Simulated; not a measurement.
# CaHBr (layers cut from the bulk crystal): band edges against the vacuum level, part 2 of 2

Wanted: ionisation potential and electron affinity of CaHBr (layers cut from the bulk crystal) from density functionals and G0W0.

Density functionals and G0W0, plane waves, PAW, Coulomb interaction cut off across the vacuum. Known limits of the many-body steps: not at the basis limit; coarse mesh for a sheet; no spin-orbit coupling.

So far. Step 5 (PBE0, 4×4×1 mesh): The gap stands +2.13 eV against PBEsol. Step 6 (G0W0@PBEsol, 109 bands, 4×4×1 mesh): The gap on the mesh goes from 4.08 eV to 7.06 eV, a correction of +2.98 eV. Between the two edge states, bare exchange in place of the xc potential would open the gap by 8.52 eV, and correlation takes back 5.54 eV.

## (7) G0W0@PBEsol, 277 bands, 4×4×1 mesh

Level of this step: G0W0 on PBEsol, plane waves, PAW.

Bands and screening cutoff are moved together, since each hides the error of the other.

Contents of input.yaml:

```yaml
crystal:
  lattice:
    - [3.7301671325, 0.0, 0.0]
    - [0.0, 3.7301671325, 0.0]
    - [0.0, 0.0, 33.7]
  atoms:
    - { symbol: Br, position: [0.0, 0.5, 0.4221900662] }
    - { symbol: Ca, position: [0.5, 0.0, 0.4620996269] }
    - { symbol: H, position: [0.5, 0.5, 0.5] }
    - { symbol: H, position: [0.0, 0.0, 0.5] }
    - { symbol: Ca, position: [0.0, 0.5, 0.5379003731] }
    - { symbol: Br, position: [0.5, 0.0, 0.5778099338] }
  periodic: [true, true, false]
kpoints:
  mp_grid: { grid: [4, 4, 1] }
hamiltonian:
  xc: pbesol
scf:
  occupations: { method: fixed }
gw:
  n_empty_bands: 259
  ecut_chi: 39.0
  qp_bands: [v2, c2]
  qp_kpoints: band_edges
  screening: { model: contour_deformation }
```

The run is started by

```
> dft run input.yaml --threads 8 --pin off --max-ram 17510MiB --backend cpu --events-out ev --progress --plain --runs-dir out
```

Numbers of over 12 decimals in the logs are rounded to 6 here.

The log of the run:

```text
[...]
Crystal: 6 atoms, lattice volume = 468.907 Å³
Basis set: ecut = 420 eV, 9161 PW (Γ)
Bands: 24, of which v1, the nominal top of the filled ones, is band 18 counted from 1 (17 counted from 0)
Symmetry: 16 space group operations
[...]
k-points: 6 of 16
[...]
1    20     -2.0543    -6.6706    -3.9222   -12.5015  0.8146    -0.0895    -0.1456  root
[...]
5    17     -7.6905   -15.7028     2.5686   -11.9155  0.7852    -8.9327    -8.9091  root
     5    18     -7.6905   -15.7028     2.5686   -11.9155  0.7852    -8.9327    -8.9091  root
     5    19     -2.1699    -6.4855    -3.6488   -11.6857  0.8191    -0.5854    -0.6185  root
     5    20     -2.1699    -6.4855    -3.6488   -11.6857  0.8191    -0.5854    -0.6185  root
[key lines of the parts left out:]
SCF converged after 6 iterations
Free energy (F): -9099.864812 eV
Fermi energy:    -6.772124 eV
```

Wall time 18 s (8 threads of Arm Neoverse V2, shared host); peak memory 2.6 GiB.

Numbers from this step:

- bands summed: 277
- plane waves in the screening matrix: 243
- G0W0 gap on the mesh: 6.931 eV
- k of the valence top: 0, 0, 0
- k of the conduction bottom: 0, 0, 0
- starting gap on the mesh: 4.077 eV
- least direct G0W0 gap on the computed points: 6.931 eV

Against the run with 4×4×1 mesh, 91 empty bands, screening to 19.5 eV, the gap moves by −0.12 eV.

## (8) G0W0@PBEsol, 575 bands, 4×4×1 mesh

input.yaml: that of step 7 with these lines changed.

```diff
@@ -19,5 +19,6 @@
   occupations: { method: fixed }
+  convergence: { dr2_threshold: 1.0e-10 }
 gw:
-  n_empty_bands: 259
-  ecut_chi: 39.0
+  n_empty_bands: 557
+  ecut_chi: 65.0
   qp_bands: [v2, c2]
```

The log of the run:

```text
[...]
Crystal: 6 atoms, lattice volume = 468.907 Å³
Basis set: ecut = 420 eV, 9161 PW (Γ)
Bands: 24, of which v1, the nominal top of the filled ones, is band 18 counted from 1 (17 counted from 0)
Symmetry: 16 space group operations
[...]
k-points: 6 of 16
[...]
1    20     -2.0545    -6.6707    -4.0684   -12.5017  0.8127    -0.2452    -0.2919  root
[...]
5    17     -7.6908   -15.7029     2.3829   -11.9155  0.7790    -9.1269    -9.0952  root
     5    18     -7.6908   -15.7029     2.3829   -11.9155  0.7790    -9.1269    -9.0952  root
     5    19     -2.1701    -6.4856    -3.7702   -11.6858  0.8181    -0.7126    -0.7402  root
     5    20     -2.1701    -6.4856    -3.7702   -11.6858  0.8181    -0.7126    -0.7402  root
[key lines of the parts left out:]
SCF converged after 9 iterations
Free energy (F): -9099.864812 eV
Fermi energy:    -6.772388 eV
```

The job ended after 70 s (8 threads; peak memory 5.9 GiB).

Numbers from this step:

```yaml
bands_summed: 575
plane_waves_in_the_screening_matrix: 609
g0w0_gap_on_the_mesh: 6.991 eV
k_of_the_valence_top: 0, 0, 0
k_of_the_conduction_bottom: 0, 0, 0
starting_gap_on_the_mesh: 4.077 eV
least_direct_g0w0_gap_on_the_computed_points: 6.991 eV
```

Against the run with 4×4×1 mesh, 259 empty bands, screening to 39 eV, the gap moves by +0.06 eV.

## (9) G0W0@PBEsol, 1043 bands, 4×4×1 mesh

input.yaml: that of step 8 with these lines changed.

```diff
@@ -19,6 +19,5 @@
   occupations: { method: fixed }
-  convergence: { dr2_threshold: 1.0e-10 }
 gw:
-  n_empty_bands: 557
-  ecut_chi: 65.0
+  n_empty_bands: 1025
+  ecut_chi: 97.5
   qp_bands: [v2, c2]
```

The log of the run:

```text
[...]
Crystal: 6 atoms, lattice volume = 468.907 Å³
Basis set: ecut = 420 eV, 9161 PW (Γ)
Bands: 24, of which v1, the nominal top of the filled ones, is band 18 counted from 1 (17 counted from 0)
Symmetry: 16 space group operations
[...]
k-points: 6 of 16
[...]
1    20     -2.0543    -6.6706    -4.1537   -12.5015  0.8117    -0.3354    -0.3772  root
[...]
5    17     -7.6905   -15.7028     2.2410   -11.9155  0.7765    -9.2760    -9.2368  root
     5    18     -7.6905   -15.7028     2.2410   -11.9155  0.7765    -9.2760    -9.2368  root
     5    19     -2.1699    -6.4855    -3.8464   -11.6857  0.8171    -0.7919    -0.8162  root
     5    20     -2.1699    -6.4855    -3.8464   -11.6857  0.8171    -0.7919    -0.8162  root
[key lines of the parts left out:]
SCF converged after 6 iterations
Free energy (F): -9099.864812 eV
Fermi energy:    -6.772124 eV
```

Run time: 4 min. Hardware: 8 threads; peak memory 14 GiB; 30 min of CPU time.

This step gave:

- bands summed: 1043
- plane waves in the screening matrix: 995
- G0W0 gap on the mesh: 7.057 eV
- k of the valence top: 0, 0, 0
- k of the conduction bottom: 0, 0, 0
- starting gap on the mesh: 4.077 eV
- least direct G0W0 gap on the computed points: 7.057 eV

Against the run with 4×4×1 mesh, 557 empty bands, screening to 65 eV, the gap moves by +0.07 eV.

## (10) Edges on one scale

Energies in eV below the vacuum level of the top face. Times are wall times on 8 threads of Arm Neoverse V2, shared host, good to a factor of about two.

| level | mesh | ionisation potential | electron affinity | difference | time |
| --- | --- | --- | --- | --- | --- |
| PBEsol | 6×6×1 | 6.76 | 2.70 | 4.06 | 2.8 s |
| r2SCAN | 6×6×1 | 7.13 | 2.39 | 4.74 | 4.3 s |
| HSE06 | 4×4×1 | 7.53 | 2.08 | 5.45 | 35 s |
| PBE0 | 4×4×1 | 7.91 | 1.72 | 6.19 | 36 s |
| G0W0@PBEsol, 109 bands | 4×4×1 | 7.49 | 0.44 | 7.06 | 6.4 s |
| G0W0@PBEsol, 277 bands | 4×4×1 | 7.72 | 0.79 | 6.93 | 18 s |
| G0W0@PBEsol, 575 bands | 4×4×1 | 7.93 | 0.94 | 6.99 | 70 s |
| G0W0@PBEsol, 1043 bands | 4×4×1 | 8.08 | 1.02 | 7.06 | 4 min |

## (11) Outcome

```json
{"PBEsol": "IP 6.76 eV, EA 2.70 eV", "r2SCAN": "IP 7.13 eV, EA 2.39 eV", "HSE06": "IP 7.53 eV, EA 2.08 eV", "PBE0": "IP 7.91 eV, EA 1.72 eV", "G0W0@PBEsol, 1043 bands (short of the band limit)": "IP 8.08 eV, EA 1.02 eV", "estimated G0W0 limit": "IP 8.27 eV, EA 1.13 eV", "known limits": "not at the basis limit; coarse mesh for a sheet; no spin-orbit coupling"}
```

In words: From 109 to 1043 bands the ionisation potential grows by +0.59 eV while the gap changes by +0.001 eV. A line in one over the bands estimates limits of 8.27 eV and 1.13 eV; the pair below gives 8.13 eV for the first, so the estimate is still climbing and is likely low. Absolute G0W0 levels, the valence edge above all, usually converge more slowly with bands than the gap, and all values hold for this one mesh. The mesh in the plane is coarse for a sheet; gap and any exciton binding can still move on denser ones. The many-body steps are scalar-relativistic: spin-orbit coupling is not in them.

[Paths, hosts, dates, memory and timing lines, banners, echoed tables and standing remarks are left out of the program output.]

[Logs are printed without paths, hosts, clocks, repeated set-up lines and the standing remarks that a program may print on its own settings, such as how far it seeks lower states.]

[Runs of the session that timed out or met a known fault of the program may be left out.]

[Cells called generated may have been cut or substituted from an entry of the Crystallography Open Database or the Materials Project.]

[Hosts, paths, dates, database ids (printed as entryN), source tags and the programs' standing remarks are cut or masked in the printed files.]
